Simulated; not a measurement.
**EuSnP: parallel and opposed starts**

Wanted: the moments of EuSnP and the energy of each order that was tried.

Main program and level: unnamed code; PBEsol with U = 6 eV on Eu f; plane-wave spin-polarised DFT, collinear, default PAW files, self-consistent single point.

## Step 1: The starting structure

The structure is tetragonal, space group P4/nmm (No. 129). Conventional cell: a = 4.278 Å, b = 4.278 Å, c = 8.762 Å, α = 90.00°, β = 90.00°, γ = 90.00°. Nearest to Eu lie 5 P at 2.96 to 3.03 Å. Nearest to Sn lie 1 P at 2.45 Å. P has 1 Sn at 2.45 Å and 5 Eu at 2.96 to 3.03 Å nearest. Farther neighbours are not listed.

Coordinates:

```cif
data_structure
_symmetry_space_group_name_H-M 'P 1'
_symmetry_Int_Tables_number 1
_cell_length_a 4.2783
_cell_length_b 4.2783
_cell_length_c 8.7620
_cell_angle_alpha 90.000
_cell_angle_beta 90.000
_cell_angle_gamma 90.000
_cell_volume 160.38
loop_
_atom_site_label
_atom_site_type_symbol
_atom_site_fract_x
_atom_site_fract_y
_atom_site_fract_z
_atom_site_occupancy
Eu1 Eu 0.50000 0.00000 0.83066 1
Eu2 Eu 0.00000 0.50000 0.16934 1
Sn3 Sn 0.50000 0.00000 0.44808 1
Sn4 Sn 0.00000 0.50000 0.55192 1
P5 P 0.50000 0.00000 0.16810 1
P6 P 0.00000 0.50000 0.83190 1
```

## Step 2: Order 1, typed as ferro ++

The first start has every moment pointing the same way.

The input, input.yaml:

```yaml
crystal:
  lattice:
    - [4.2783, 0.0, 0.0]
    - [0.0, 4.2783, 0.0]
    - [0.0, 0.0, 8.762]
  atoms:
    - { symbol: Eu, position: [0.5, 0.0, 0.83066], spin: 7.0 }
    - { symbol: Eu, position: [0.0, 0.5, 0.16934], spin: 7.0 }
    - { symbol: Sn, position: [0.5, 0.0, 0.44808] }
    - { symbol: Sn, position: [0.0, 0.5, 0.55192] }
    - { symbol: P, position: [0.5, 0.0, 0.1681] }
    - { symbol: P, position: [0.0, 0.5, 0.8319] }
magnetization:
  spin_polarized: true
kpoints:
  mp_grid: { grid: [8, 8, 4] }
hamiltonian:
  xc: pbesol
  hubbard:
    sites: [{ species: Eu, l: f, u_eff: 6.0 }]
    projectors: ortho-atomic
scf:
  occupations: { method: fermi_dirac, width: 0.1 }
  lower_state_search: "off"
checkpoint:
  write: ground.run
  compress: false
  write_wavefunctions: false
  write_every: 100000
```

The run is started by

```
> dft run input.yaml --threads 4 --pin off --max-ram 8192MiB --backend cpu --events-out ev --progress --plain --runs-dir out
```

Numbers of over 12 decimals in the logs are rounded to 6 here.

What it wrote:

```text
Engine: dft, aarch64-unknown-linux-gnu
Pseudopotentials: kind: paw
Pseudopotential: Eu, paw, valence charge 17, recommended cutoff 420 eV (normal), Eu.paw
Pseudopotential: Sn, paw, valence charge 14, recommended cutoff 420 eV (normal), Sn.paw
Pseudopotential: P, paw, valence charge 5, recommended cutoff 420 eV (normal), P.paw
Functional definition: PBEsol
  exchange = pbesol_x
  correlation = pbesol_c
Crystal: 6 atoms, lattice volume = 160.378 Å³
Basis set: ecut = 420 eV, 3117 PW (Γ)
Bands: 52, of which v1, the nominal top of the filled ones, is band 36 counted from 1 (35 counted from 0)
Symmetry: 16 space group operations
Space group: P4/nmm (ITA 129), of the structure as read, at distance tolerance 5.4e-5 Å
Magnetic group: BNS 129.411 (UNI 1071), of the structure as read, at distance tolerance 5.4e-5 Å
k-points: 45 of 256
Non-local potential: Eu, projectors of the file, l = 0: 3, l = 1: 2, l = 2: 2, l = 3: 3
Non-local potential: Sn, projectors of the file, l = 0: 2, l = 1: 2, l = 2: 2, l = 3: 2
Non-local potential: P, projectors of the file, l = 0: 2, l = 1: 2, l = 2: 2
PAW form: soft (Blöchl's): semilocal exchange-correlation on the pseudo side does not see the compensation charge
PAW frozen core: Eu, regenerated for the run's functional, and the local potential with it (the file was generated under x = pbe(κ = 0.804, μ = 0.219515), c = pbe(β = 0.066725))
PAW frozen core: Sn, regenerated for the run's functional, and the local potential with it (the file was generated under x = pbe(κ = 0.804, μ = 0.219515), c = pbe(β = 0.066725))
PAW frozen core: P, regenerated for the run's functional, and the local potential with it (the file was generated under x = pbe(κ = 0.804, μ = 0.219515), c = pbe(β = 0.066725))
PAW one-centre angular grid: Eu, 590 points (default); XC on 64 Gauss nodes
PAW one-centre angular grid: Sn, 590 points (default); XC on 64 Gauss nodes
PAW one-centre angular grid: P, 110 points (default); XC on 64 Gauss nodes
Initial density: superposition of atomic densities (chi_scale 0.1, normalization cell)
Starting moments: Σ|m| = 14 μB on 2 of 6 sites
Initial wavefunctions: pseudopotential atomic-orbital guess
Functional: x = pbesol(κ = 0.804, μ = 0.123457), c = pbesol(β = 0.046)
SCF iter   1: F=—  HF=-30710.468472 eV  |F-HF|=—  |Δ(HF+E_count)|=         —  Δρ=2.30e-1 (↑2.30e-1 ↓1.73e-1)  dr2=1.38e1  dr2_m=5.95e1  M=14.368 μB ∫|m|=14.858 μB  β_m=1.00  ethr=3.10e-3  ⟨swp⟩=7.8  Hψ=21359  notcnv=0  defer=6
preconditioner: auto → Kerker (q_TF=auto, 2.387 Å⁻¹)  [metal: Δε(μ)=0.052 eV  Ē_g=15.142 eV  σ=0.100 eV  W_gap=0.13  n_scr=38 (ndim 8)  ℏωp=24.2 eV  f_vac=0.000  D(μ)=1.59/eV (n_scr^D=2)]
spin=Collinear: Kerker preconditioning applied to the charge; magnetization (m = ρ↑ − ρ↓) channel mixes plain (no charge-response kernel on spin).
SCF iter   2: F=—  HF=-30696.786478 eV  |F-HF|=—  |Δ(HF+E_count)|=    1.37e1  Δρ=4.26e-2 (↑4.26e-2 ↓1.90e-2)  dr2=6.34e0  dr2_m=1.11e0  M=14.071 μB ∫|m|=14.528 μB  β_m=1.00  ethr=3.10e-3  ⟨swp⟩=4.3  Hψ=12400  notcnv=0  defer=362
SCF iter   3: F=—  HF=-30701.541656 eV  |F-HF|=—  |Δ(HF+E_count)|=    4.76e0  Δρ=7.64e-3 (↑7.64e-3 ↓6.01e-3)  dr2=1.47e0  dr2_m=8.67e-3  M=13.964 μB ∫|m|=14.366 μB  β_m=1.00  ethr=3.10e-3  ⟨swp⟩=5.4  Hψ=11902  notcnv=0  defer=363
SCF iter   4: F=—  HF=-30706.189049 eV  |F-HF|=—  |Δ(HF+E_count)|=    4.65e0  Δρ=4.80e-3 (↑4.80e-3 ↓3.59e-3)  dr2=1.24e-1  dr2_m=7.25e-3  M=13.922 μB ∫|m|=14.323 μB  β_m=0.30  ethr=2.04e-3  ⟨swp⟩=5.0  Hψ=10613  notcnv=0  defer=351
SCF iter   5: F=—  HF=-30710.046994 eV  |F-HF|=—  |Δ(HF+E_count)|=    3.86e0  Δρ=4.31e-3 (↑2.04e-3 ↓4.31e-3)  dr2=7.37e-2  dr2_m=9.65e-3  M=13.925 μB ∫|m|=14.310 μB  β_m=0.30  ethr=1.72e-4  ⟨swp⟩=2.7  Hψ=9475  notcnv=0  defer=339
SCF iter   6: F=—  HF=-30711.486746 eV  |F-HF|=—  |Δ(HF+E_count)|=    1.44e0  Δρ=9.39e-3 (↑9.39e-3 ↓3.17e-3)  dr2=7.67e-2  dr2_m=5.35e-2  M=13.838 μB ∫|m|=14.243 μB  β_m=0.30  ethr=1.02e-4  ⟨swp⟩=4.5  Hψ=10052  notcnv=0  defer=338
SCF iter   7: F=—  HF=-30712.143401 eV  |F-HF|=—  |Δ(HF+E_count)|=   6.57e-1  Δρ=3.67e-3 (↑2.05e-3 ↓3.67e-3)  dr2=3.37e-2  dr2_m=5.86e-3  M=13.910 μB ∫|m|=14.292 μB  β_m=1.00  ethr=1.02e-4  ⟨swp⟩=3.2  Hψ=8621  notcnv=0  defer=347
SCF iter   8: F=—  HF=-30712.471597 eV  |F-HF|=—  |Δ(HF+E_count)|=   3.28e-1  Δρ=1.06e-3 (↑1.02e-3 ↓1.06e-3)  dr2=2.94e-3  dr2_m=5.62e-4  M=13.890 μB ∫|m|=14.275 μB  β_m=1.00  ethr=4.68e-5  ⟨swp⟩=2.5  Hψ=8656  notcnv=0  defer=345
SCF iter   9: F=—  HF=-30712.597042 eV  |F-HF|=—  |Δ(HF+E_count)|=   1.25e-1  Δρ=1.77e-3 (↑1.77e-3 ↓6.25e-4)  dr2=7.73e-3  dr2_m=7.29e-4  M=13.897 μB ∫|m|=14.283 μB  β_m=1.00  ethr=4.08e-6  ⟨swp⟩=2.0  Hψ=7772  notcnv=0  defer=344
SCF iter  10: F=—  HF=-30712.647644 eV  |F-HF|=—  |Δ(HF+E_count)|=   5.06e-2  Δρ=2.97e-4 (↑2.97e-4 ↓2.25e-4)  dr2=4.85e-5  dr2_m=9.53e-5  M=13.885 μB ∫|m|=14.274 μB  β_m=1.00  ethr=4.08e-6  ⟨swp⟩=2.1  Hψ=8284  notcnv=0  defer=344
SCF iter  11: F=—  HF=-30712.673365 eV  |F-HF|=—  |Δ(HF+E_count)|=   2.57e-2  Δρ=1.35e-4 (↑1.22e-4 ↓1.35e-4)  dr2=8.54e-5  dr2_m=7.86e-6  M=13.887 μB ∫|m|=14.277 μB  β_m=0.30  ethr=6.74e-8  ⟨swp⟩=3.0  Hψ=10766  notcnv=0  defer=342
Mixer restart at iter 11: flushing history
spin-set hold released at iteration 11 (site moments contracting): the magnetisation degrees of freedom join the quasi-Newton model from the next iteration; the mixer history was flushed
SCF iter  12: F=—  HF=-30712.685378 eV  |F-HF|=—  |Δ(HF+E_count)|=   1.20e-2  Δρ=1.85e-4 (↑1.07e-4 ↓1.85e-4)  dr2=7.63e-5  dr2_m=1.88e-5  M=13.887 μB ∫|m|=14.277 μB  β_m=0.65  ethr=6.74e-8  ⟨swp⟩=2.0  Hψ=7601  notcnv=0  defer=342
SCF iter  13: F=—  HF=-30712.697576 eV  |F-HF|=—  |Δ(HF+E_count)|=   1.22e-2  Δρ=3.73e-4 (↑3.73e-4 ↓1.06e-4)  dr2=9.18e-5  dr2_m=8.34e-5  M=13.884 μB ∫|m|=14.274 μB  β_m=0.64  ethr=6.74e-8  ⟨swp⟩=3.0  Hψ=10509  notcnv=0  defer=342
SCF iter  14: F=—  HF=-30712.697552 eV  |F-HF|=—  |Δ(HF+E_count)|=   2.41e-5  Δρ=6.74e-5 (↑3.26e-5 ↓6.74e-5)  dr2=5.41e-6  dr2_m=3.24e-6  M=13.886 μB ∫|m|=14.276 μB  β_m=0.69  ethr=6.74e-8  ⟨swp⟩=2.0  Hψ=7700  notcnv=0  defer=342
SCF iter  15: F=—  HF=-30712.697557 eV  |F-HF|=—  |Δ(HF+E_count)|=   5.23e-6  Δρ=4.29e-5 (↑4.29e-5 ↓1.94e-5)  dr2=1.25e-6  dr2_m=1.36e-6  M=13.885 μB ∫|m|=14.275 μB  β_m=0.84  ethr=7.52e-9  ⟨swp⟩=2.1  Hψ=7041  notcnv=0  defer=342
SCF iter  16: F=—  HF=-30712.697558 eV  |F-HF|=—  |Δ(HF+E_count)|=   5.58e-7  Δρ=9.88e-6 (↑9.88e-6 ↓6.77e-6)  dr2=1.88e-7  dr2_m=9.05e-8  M=13.885 μB ∫|m|=14.275 μB  β_m=0.92  ethr=1.74e-9  ⟨swp⟩=2.0  Hψ=6060  notcnv=0  defer=342
SCF iter  17: F=-30712.697558 eV  HF=-30712.697558 eV  |F-HF|=1.89e-8  |Δ(HF+E_count)|=   6.42e-8  Δρ=2.10e-6 (↑2.10e-6 ↓1.65e-6)  dr2=3.80e-8  dr2_m=3.33e-9  M=13.885 μB ∫|m|=14.275 μB  ethr=1.39e-10  ⟨swp⟩=20.3  Hψ=26648  notcnv=0
SCF 1 converged in 17 iterations: F = -30712.697558 eV  dr2 = 3.80e-8
  greatest PAW one-centre occupation: 1.000 electrons in one spin orbital (limit 2), on the Eu atom at site 1 (counted from 0), in its partial waves of l = 0
SCF converged after 17 iterations
Magnetization: 13.8852 μB (42.9426 up, 29.0574 down)
Absolute magnetization: 14.2766 μB (∫|ρ↑−ρ↓|, with the PAW one-centre terms)
Spin contamination: 0.1581 ħ² per cell (⟨S²⟩ above its minimum at these occupations)
Per-site moments (μB) at R_I (Å): [(6.837487, 1.219618), (6.837487, 1.219618), (-0.00489098, 1.0119387135), (-0.00489098, 1.0119387135), (-0.065012, 1.0119387135), (-0.065012, 1.0119387135)]
Free energy (F): -30712.697558 eV
Harris-Foulkes:  -30712.697558 eV  (|F-HF|=1.89e-8)
Internal energy: -30712.637885 eV  (E = F + TS)
E sigma→0 (E₀):  -30712.667721 eV
Entropy (-TS):   -0.059673 eV (-9.946 meV/atom)
Fermi energy:    9.683456 eV
--- Per-component energies (eV) ---
  E_band       = -213.240725
  E_kinetic    = 1216.885793
  E_local      = -6157.718582  (includes V_loc(G=0)·N_el)
  E_nonlocal   = 971.206109
  E_hartree    = 2849.193646
  E_xc         = -1231.695039
  E_vxc        = -719.232464  (∫ρ·V_xc dr)
  E_hubbard    = 0.503816  (on-site DFT+U / exact-exchange correction)
  E_vhub       = -40.609200  (the Hubbard potential's part of the band-sum identity)
  E_paw        = -21820.326099  (= ΣΔE_a)
  E_vpaw       = -1182.164425  (= ΣTr[D̂ρ^β])
  E_aug_tail   = 0.000005  (compensation charges beyond the density's cutoff)
  E_ewald      = -6542.523067
  E_core_change = 1.835534  (= ΣΔE_core)
  E_smearing   = -0.059673  (= −TS)
  E_closure    = -0.000000  (closes the sum)
  Σ components = -30712.697558   (vs F -30712.697558, Δ=0.00e0)
Occupation matrices written to <dir>
```

It took 25 s on 4 threads of Arm Neoverse V2, shared host; peak memory 0.99 GiB.

Reading the cycles: dr2 is the Hartree energy of the density residual (eV), the measure of convergence; HF is the Harris–Foulkes estimate of the energy, which meets the free energy F at convergence.

Site moment by atom:

```
atom  site moment (μB)
 Eu1              6.84
 Eu2              6.84
 Sn3              0.00
 Sn4              0.00
  P5             -0.07
  P6             -0.07
```

The run ends ferromagnetic, with moments up to 6.84 μB.

## Step 3: Order 2, typed as antiferro +−

Now an order with opposed moments, at the same cutoff and smearing.

Changes to input.yaml since step 2:

```diff
@@ -7,3 +7,3 @@
     - { symbol: Eu, position: [0.5, 0.0, 0.83066], spin: 7.0 }
-    - { symbol: Eu, position: [0.0, 0.5, 0.16934], spin: 7.0 }
+    - { symbol: Eu, position: [0.0, 0.5, 0.16934], spin: -7.0 }
     - { symbol: Sn, position: [0.5, 0.0, 0.44808] }
@@ -29 +29,6 @@
   write_every: 100000
+output:
+  write_density: true
+  write_potential: true
+  elf: true
+  volumetric_format: npy
```

What it wrote:

```text
[...]
Crystal: 6 atoms, lattice volume = 160.378 Å³
Basis set: ecut = 420 eV, 3117 PW (Γ)
Bands: 52, of which v1, the nominal top of the filled ones, is band 36 counted from 1 (35 counted from 0)
Symmetry: 8 space group operations
[...]
k-points: 45 of 256 (time reversal used)
[...]
Starting moments: Σ|m| = 14 μB on 2 of 6 sites
Starting magnetic order: antiferromagnet; an inversion exchanges its spin sublattices: spin-degenerate at every k-point
[...]
SCF iter   1: F=—  HF=-30710.553834 eV  |F-HF|=—  |Δ(HF+E_count)|=         —  Δρ=2.04e-1 (↑2.04e-1 ↓2.04e-1)  dr2=1.36e1  dr2_m=5.95e1  M=-0.000 μB ∫|m|=14.729 μB  β_m=1.00  ethr=3.10e-3  ⟨swp⟩=6.8  Hψ=22372  notcnv=0  defer=32
[...]
SCF iter  17: F=-30712.689312 eV  HF=-30712.689312 eV  |F-HF|=1.53e-8  |Δ(HF+E_count)|=   1.14e-7  Δρ=1.75e-6 (↑1.70e-6 ↓1.75e-6)  dr2=3.12e-8  dr2_m=2.76e-9  M=0.000 μB ∫|m|=14.169 μB  ethr=1.39e-10  ⟨swp⟩=20.4  Hψ=25614  notcnv=0
SCF 1 converged in 17 iterations: F = -30712.689312 eV  dr2 = 3.12e-8
[...]
SCF converged after 17 iterations
Magnetization: 0.0000 μB (36.0000 up, 36.0000 down)
Absolute magnetization: 14.1678 μB (∫|ρ↑−ρ↓|, with the PAW one-centre terms)
[...]
Per-site moments (μB) at R_I (Å): [(6.837227, 1.219618), (-6.837227, 1.219618), (-0.00453265, 1.0119387135), (0.00453264, 1.0119387135), (0.039209, 1.0119387135), (-0.039209, 1.0119387135)]
Free energy (F): -30712.689312 eV
[...]
Internal energy: -30712.631457 eV  (E = F + TS)
E sigma→0 (E₀):  -30712.660384 eV
Entropy (-TS):   -0.057854 eV (-9.642 meV/atom)
Fermi energy:    9.682995 eV
[...]
--- Band table (eV; the first three rows and the last of 90) ---
  k-point 0 ↑: bands = [... 32 lower, 8.4278, 9.3742, 9.3742, 9.8520, 9.8520, 10.2895, 11.4299, 12.4774, ... 12 higher]
  k-point 1 ↑: bands = [... 32 lower, 8.4486, 9.2999, 9.2999, 10.1368, 10.1368, 10.3282, 11.2345, 11.3235, ... 12 higher]
  k-point 2 ↑: bands = [... 32 lower, 8.7384, 9.2603, 9.2603, 10.2163, 10.3735, 10.4464, 10.4464, 11.2175, ... 12 higher]
  k-point 44 ↓: bands = [... 32 lower, 8.2967, 8.5197, 8.5827, 9.3725, 9.3725, 10.1947, 10.1947, 11.6353, ... 12 higher]
Occupation matrices written to <dir>
```

The job ended after 39 s (4 threads; peak memory 0.95 GiB; 2.6 min of CPU time).

Site moment by atom:

```
atom  site moment (μB)
 Eu1              6.84
 Eu2             -6.84
 Sn3              0.00
 Sn4              0.00
  P5              0.04
  P6             -0.04
```

The run ends antiferromagnetic, with moments up to 6.84 μB, 1.37 meV an atom above the first run in free energy.

Spin density in the ac plane at fractional y = 0.000, with atoms of Eu and Sn and P within 0.2 Å of it.

Ten even steps from '_' (0 e/Å³) to '@' (14 e/Å³), each cell a mean:
```
____________________________
____________________________
____________::--..__________
__________..**@@++__________
__________..++##--__________
______________..____________
____________________________
____________________________
____________________________
____________________________
____________________________
____________________________
____________________________
____________________________
____________________________
____________________________
____________________________
____________________________
____________________________
____________________________
____________________________
____________________________
____________________________
____________________________
```
Columns run along a (4.3 Å), rows up along c (8.8 Å). Atoms in or near the plane, at fractional coordinates: Eu at (0.50, 0.83), Sn at (0.50, 0.45), P at (0.50, 0.17).

Valence density in the ac plane at fractional y = 0.000, with atoms of Eu and Sn and P within 0.2 Å of it. It is the smooth field of the valence electrons, not physical close to the nuclei.

Values in e/Å³, 24 rows by 14 columns, each cell a mean:
```
 0  0  0  0  0  0  0  0  0  0  0  0  0  0
 0  0  0  0  0  1  2  2  1  1  0  0  0  0
 0  0  0  0  1  3  5  7  5  2  1  0  0  0
 0  0  0  0  1  5 10 13  9  3  1  0  0  0
 0  0  0  0  1  4  9 11  7  3  1  0  0  0
 0  0  0  0  1  2  3  4  3  1  0  0  0  0
 0  0  0  0  0  0  1  1  1  0  0  0  0  0
 0  0  0  0  0  0  0  0  0  0  0  0  0  0
 0  0  0  0  0  0  0  0  0  0  0  0  0  0
 0  0  0  0  0  0  0  0  0  0  0  0  0  0
 0  0  0  0  0  0  1  1  1  0  0  0  0  0
 0  0  0  0  1  2  3  4  3  1  0  0  0  0
 0  0  0  0  1  4 10 13  8  2  1  0  0  0
 0  0  0  0  1  4  9 12  7  2  1  0  0  0
 0  0  0  0  0  2  3  4  3  1  0  0  0  0
 0  0  0  0  0  1  1  1  1  0  0  0  0  0
 0  0  0  0  0  0  0  1  0  0  0  0  0  0
 0  0  0  0  0  1  1  1  1  0  0  0  0  0
 0  0  0  0  0  1  1  0  1  1  0  0  0  0
 0  0  0  0  1  1  0  0  0  1  0  0  0  0
 0  0  0  0  1  1  0  0  1  1  0  0  0  0
 0  0  0  0  0  1  1  1  1  0  0  0  0  0
 0  0  0  0  0  0  0  0  0  0  0  0  0  0
 0  0  0  0  0  0  0  0  0  0  0  0  0  0
```
Columns run along a (4.3 Å), rows up along c (8.8 Å). Atoms in or near the plane, at fractional coordinates: Eu at (0.50, 0.83), Sn at (0.50, 0.45), P at (0.50, 0.17).

ELF in the ac plane at fractional y = 0.000, with atoms of Eu and Sn and P within 0.2 Å of it. It is the smooth field of the valence electrons, not physical close to the nuclei.

Ten even steps from '_' (0.00) to '@' (0.87), each cell a mean:
```
__________..::::::..________
..______--**##%%##++::______
..____::**%%%%##%%%%++..____
..____--##%%--..++%%**::____
..____--##%%++::**%%**..____
______..++%%%%%%%%##==..____
________..==****++--..______
__________........__________
____....::::::--::::::..____
....::--++++++++++++==--....
....--==++==========++==::..
..::--====--....::--====--..
..::------..______::------..
....------..______::----::..
__..::----::....::------::..
__..::------------------..__
__..--==************++==::..
__..==**%%%%%%%%%%%%##**--..
..::**%%@@##--::==%%@@%%==::
..--##@@@@**____..%%@@%%++::
..--##@@@@##::..==@@@@%%++::
..::**%%@@@@%%##%%@@@@%%==..
....--**##%%%%%%%%%%##++::..
____..::::----------::....__
```
Columns run along a (4.3 Å), rows up along c (8.8 Å). Atoms in or near the plane, at fractional coordinates: Eu at (0.50, 0.83), Sn at (0.50, 0.45), P at (0.50, 0.17).

## Step 4: Start 3: antiferro q=(0,1/2,0) +−+−

Wavevectors q are in fractions of the reciprocal vectors of the first cell as typed.

The cell is doubled to 12 atoms to hold this order.

input.yaml, the sections that differ from step 3:

```yaml
crystal:
  lattice:
    - [4.2783, 0.0, 0.0]
    - [0.0, 8.5566, 0.0]
    - [0.0, 0.0, 8.762]
  atoms:
    - { symbol: Eu, position: [0.5, 0.0, 0.83066], spin: 7.0 }
    - { symbol: Eu, position: [0.5, 0.5, 0.83066], spin: -7.0 }
    - { symbol: Eu, position: [0.0, 0.25, 0.16934], spin: 7.0 }
    - { symbol: Eu, position: [0.0, 0.75, 0.16934], spin: -7.0 }
    - { symbol: Sn, position: [0.5, 0.0, 0.44808] }
    - { symbol: Sn, position: [0.5, 0.5, 0.44808] }
    - { symbol: Sn, position: [0.0, 0.25, 0.55192] }
    - { symbol: Sn, position: [0.0, 0.75, 0.55192] }
    - { symbol: P, position: [0.5, 0.0, 0.1681] }
    - { symbol: P, position: [0.5, 0.5, 0.1681] }
    - { symbol: P, position: [0.0, 0.25, 0.8319] }
    - { symbol: P, position: [0.0, 0.75, 0.8319] }
kpoints:
  mp_grid: { grid: [8, 4, 4] }
# magnetization, hamiltonian, scf, checkpoint: as in step 3
# output: removed
```

What it wrote:

```text
[...]
Crystal: 12 atoms, lattice volume = 320.757 Å³
Basis set: ecut = 420 eV, 6271 PW (Γ)
Bands: 104, of which v1, the nominal top of the filled ones, is band 72 counted from 1 (71 counted from 0)
Symmetry: 4 space group operations
[...]
k-points: 50 of 128
[...]
Starting moments: Σ|m| = 28 μB on 4 of 12 sites
[...]
Free energy (F): -61425.392447 eV
[...]
Internal energy: -61425.274224 eV  (E = F + TS)
E sigma→0 (E₀):  -61425.333335 eV
Entropy (-TS):   -0.118223 eV (-9.852 meV/atom)
Fermi energy:    9.683774 eV
[...]
Occupation matrices written to <dir>
[key lines of the parts left out:]
SCF converged after 17 iterations
Magnetization: 0.0000 μB (72.0000 up, 72.0000 down)
```

Run time: 45 s. Hardware: 4 threads; peak memory 2.9 GiB; 3 min of CPU time.

[end of part 1 of 2]

[Logs and program files are shortened in this print: banners, set-up blocks, solver, clock and traceback lines can be left out without a mark of their own.]

[Logs are printed without paths, hosts, clocks, repeated set-up lines and the standing remarks that a program may print on its own settings, such as how far it seeks lower states.]

[Hosts, paths, dates, database ids (printed as entryN), source tags and the programs' standing remarks are cut or masked in the printed files.]

[Where a cell is said to come from a database of computed structures, the database is the Materials Project.]
